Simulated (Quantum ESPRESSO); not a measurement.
# Collinear magnetic orders of PrO2 with Quantum ESPRESSO, part 2 of 2

Aim: find out which collinear order of PrO2 costs least.

Quantum ESPRESSO 7.5; PBE with U = 6 eV on Pr f (atomic projectors); plane waves with SSSP 1.3 efficiency PBE potentials, no spin-orbit coupling.

So far, absolute magnetization (μB): step 2 (run 1, typed as ferro +) 2.30.

The database entry behind the starting cell differs from later determinations by our own check (0.1 to 0.3 % short, probably kX units), so it need not match the best structure at ambient conditions.

## Step 4: Start 3: antiferro q=(0,1/2,1/2) +−

This order needs a doubled cell of 6 atoms.

Input file pw.in:

```
&CONTROL
  calculation = 'scf'
  prefix = 'pwscf'
  outdir = './tmp'
  pseudo_dir = './pseudo'
  disk_io = 'nowf'
/
&SYSTEM
  ibrav = 0
  celldm(1) = 8
  nat = 6
  ntyp = 3
  ecutwfc = 55
  ecutrho = 440
  nbnd = 35
  occupations = 'smearing'
  smearing = 'fd'
  degauss = 0.00734986
  nspin = 2
  starting_magnetization(1) = 0.1538
  starting_magnetization(2) = -0.1538
  starting_magnetization(3) = 0
/
&ELECTRONS
  conv_thr = 1.2d-08
  electron_maxstep = 150
  mixing_beta = 0.3
/
ATOMIC_SPECIES
Pr1   140.9077 Pr.paw.z_13.atompaw.wentzcovitch.v1.2.upf
Pr2   140.9077 Pr.paw.z_13.atompaw.wentzcovitch.v1.2.upf
O      15.9990 O.pbe-n-kjpaw_psl.0.1.UPF
CELL_PARAMETERS alat
   0.0000000000000    0.6355385172882    0.6355385172882
   1.2710770345764    0.0000000000000    1.2710770345764
   1.2710770345764    0.6355385172882    0.6355385172882
ATOMIC_POSITIONS crystal
Pr1     0.0000000000    0.0000000000    0.0000000000
Pr2     0.0000000000    0.5000000000    0.0000000000
O       0.2500000000    0.0000000000    0.2500000000
O       0.2500000000    0.5000000000    0.2500000000
O       0.7500000000    0.0000000000    0.7500000000
O       0.7500000000    0.5000000000    0.7500000000
K_POINTS automatic
8 4 8 0 0 0
HUBBARD {atomic}
U Pr1-4f 6.0000
U Pr2-4f 6.0000
```

Started as:

```console
$ OMP_NUM_THREADS=1 mpirun -n 2 pw.x -nk 2 -in pw.in > pw.out
```

The program printed:

```text
     [... lines left out ...]
Program PWSCF v.7.5 starts
     [... lines left out ...]
     number of atoms/cell      =            6
     [... lines left out ...]
     number of electrons       =        50.00
     number of Kohn-Sham states=           35
     kinetic-energy cutoff     =      55.0000  Ry
     charge density cutoff     =     440.0000  Ry
     scf convergence threshold =      1.2E-08
     [... lines left out ...]
     16 Sym. Ops., with inversion, found
     [... lines left out ...]
     number of k points=    39  Fermi-Dirac smearing, width (Ry)=  0.0073
     [... lines left out ...]
     iteration #137     ecut=    55.00 Ry     beta= 0.30
     [... lines left out ...]
     Magnetic moment per site  (integrated on atomic sphere of radius R)
     atom   1 (R=0.227)  charge=  8.2362  magn=  1.5528
     atom   2 (R=0.227)  charge=  8.1685  magn= -1.2535
     atom   3 (R=0.227)  charge=  6.1949  magn= -0.0223
     atom   4 (R=0.227)  charge=  6.1949  magn= -0.0223
     atom   5 (R=0.227)  charge=  6.1949  magn= -0.0223
     atom   6 (R=0.227)  charge=  6.1949  magn= -0.0223
     [... lines left out ...]
     Tr[ns(  1)] (up, down, total) =   1.91545  0.20486  2.12031
     [... lines left out ...]
     Tr[ns(  2)] (up, down, total) =   0.31659  1.71359  2.03018
     [... lines left out ...]
     the Fermi energy is    11.9212 ev
!    total energy              =   -1183.50937087 Ry
     [... lines left out ...]
     estimated scf accuracy    <       0.00000001 Ry
     smearing contrib. (-TS)   =      -0.02200822 Ry
     [... lines left out ...]
     total magnetization       =     0.24 Bohr mag/cell
     absolute magnetization    =     3.28 Bohr mag/cell
     convergence has been achieved in 137 iterations
```

Wall time 17 min (2 MPI ranks of AMD EPYC 9R45, shared host); peak memory 1.2 GiB; 34 min of CPU time.

Spin moment in the atom's sphere by atom:

```
atom  spin moment in the atom's sphere (μB)
 Pr1                                   1.55
 Pr2                                  -1.25
  O3                                  -0.02
  O4                                  -0.02
  O5                                  -0.02
  O6                                  -0.02
```

Read from the output:

- smearing term TS: 0.2994 eV
- magnetization: 0.235 μB
- absolute magnetization: 3.284 μB
- final state: ferrimagnetic

## Step 5: Run 4 (no spin polarisation)

Input file pw.in:

```
&CONTROL
  calculation = 'scf'
  prefix = 'pwscf'
  outdir = './tmp'
  pseudo_dir = './pseudo'
  disk_io = 'nowf'
/
&SYSTEM
  ibrav = 0
  celldm(1) = 8
  nat = 3
  ntyp = 2
  ecutwfc = 55
  ecutrho = 440
  nbnd = 20
  occupations = 'smearing'
  smearing = 'fd'
  degauss = 0.00734986
/
&ELECTRONS
  conv_thr = 6d-09
  electron_maxstep = 150
  mixing_beta = 0.3
/
ATOMIC_SPECIES
Pr    140.9077 Pr.paw.z_13.atompaw.wentzcovitch.v1.2.upf
O      15.9990 O.pbe-n-kjpaw_psl.0.1.UPF
CELL_PARAMETERS alat
   0.0000000000000    0.6355385172882    0.6355385172882
   0.6355385172882    0.0000000000000    0.6355385172882
   0.6355385172882    0.6355385172882    0.0000000000000
ATOMIC_POSITIONS crystal
Pr      0.0000000000    0.0000000000    0.0000000000
O       0.2500000000    0.2500000000    0.2500000000
O       0.7500000000    0.7500000000    0.7500000000
K_POINTS automatic
8 8 8 0 0 0
HUBBARD {atomic}
U Pr-4f 6.0000
```

The program printed:

```text
     [... lines left out ...]
Program PWSCF v.7.5 starts
     [... lines left out ...]
     number of atoms/cell      =            3
     [... lines left out ...]
     number of electrons       =        25.00
     number of Kohn-Sham states=           20
     kinetic-energy cutoff     =      55.0000  Ry
     charge density cutoff     =     440.0000  Ry
     scf convergence threshold =      6.0E-09
     [... lines left out ...]
     48 Sym. Ops., with inversion, found
     [... lines left out ...]
     number of k points=    29  Fermi-Dirac smearing, width (Ry)=  0.0073
     [... lines left out ...]
     iteration # 24     ecut=    55.00 Ry     beta= 0.30
     [... lines left out ...]
     Tr[ns(  1)] =   2.02908
     [... lines left out ...]
     the Fermi energy is    12.7754 ev
!    total energy              =    -591.70090087 Ry
     [... lines left out ...]
     estimated scf accuracy    <          1.2E-09 Ry
     smearing contrib. (-TS)   =      -0.01617539 Ry
     [... lines left out ...]
     convergence has been achieved in  24 iterations
```

It took 24 s on 2 MPI ranks; peak memory 0.44 GiB; 48 s of CPU time.

This step gave:

* smearing term TS: 0.2201 eV
* final state: non-magnetic (no spin polarisation)

## Step 6: The states side by side

An order is kept where moments of 0.15 μB or more survive with the typed signs; meshes match where a doubled cell samples the same k points as the first cell.

Ferrimagnetic means that a moment over 0.15 μB on a transition or rare-earth metal, induced ones included, opposes the net moment. Orders:

```
                     start    final state  typed order kept  energy over the lowest (meV a seeded atom)  largest site moment (μB)  net moment (μB a cell of the first run)  mesh matched  CPU time (s)
                   ferro +  ferromagnetic               yes                                           0                     1.535                                        1           yes         93.35
antiferro q=(0,1/2,1/2) +-  ferrimagnetic               yes                                       450.9                     1.553                                   0.1177           yes          2066
      no spin polarisation   non-magnetic                 -                                        1183                         0                                        0           yes         47.78
```

## Step 7: Fillings of the first corrected shells

```
                     start  type  spin                         occupation numbers
                   ferro +    Pr    up  0.021 0.021 0.021 0.131 0.576 0.576 0.576
                   ferro +    Pr  down  0.020 0.020 0.020 0.023 0.023 0.023 0.081
antiferro q=(0,1/2,1/2) +-   Pr1    up  0.022 0.022 0.022 0.116 0.570 0.570 0.593
antiferro q=(0,1/2,1/2) +-   Pr1  down  0.019 0.019 0.019 0.021 0.023 0.023 0.082
antiferro q=(0,1/2,1/2) +-   Pr2    up  0.023 0.024 0.024 0.027 0.042 0.042 0.133
antiferro q=(0,1/2,1/2) +-   Pr2  down  0.062 0.062 0.227 0.295 0.346 0.346 0.376
```

## Step 8: What came out

```json
{
  "moments, largest by run": "1.54, 1.55, 0 μB",
  "spread of the energies of the runs with moments": "451 meV a seeded atom"
}
```

**Reading.** Under a U these runs seem to end in unlike orbital states: the fillings of their corrected shells differ, or their energies lie too far apart for exchange alone. The differences are then no exchange energies, and the ranking says little of the magnetic order. Seeding all runs from one set of occupation matrices is the usual remedy. Open 4f shells have many stationary orbital fillings, so the state need not be the lowest, and spin-only moments miss the orbital part. Energies are free energies at an electronic temperature of 1160 K, which lowers moments and differences where the moments are itinerant. Degenerate orbitals of a corrected shell are partly filled. Whether a state of lower symmetry lies under this one was not tested; under a U it often does.

[Logs and program files are shortened in this print: banners, set-up blocks, solver, clock and traceback lines can be left out without a mark of their own.]

[Logs are printed without paths, hosts, clocks, repeated set-up lines and the standing remarks that a program may print on its own settings, such as how far it seeks lower states.]

[Hosts, paths, dates, database ids (printed as entryN), source tags and the programs' standing remarks are cut or masked in the printed files.]

[Where a cell is said to come from a database of computed structures, the database is the Materials Project.]
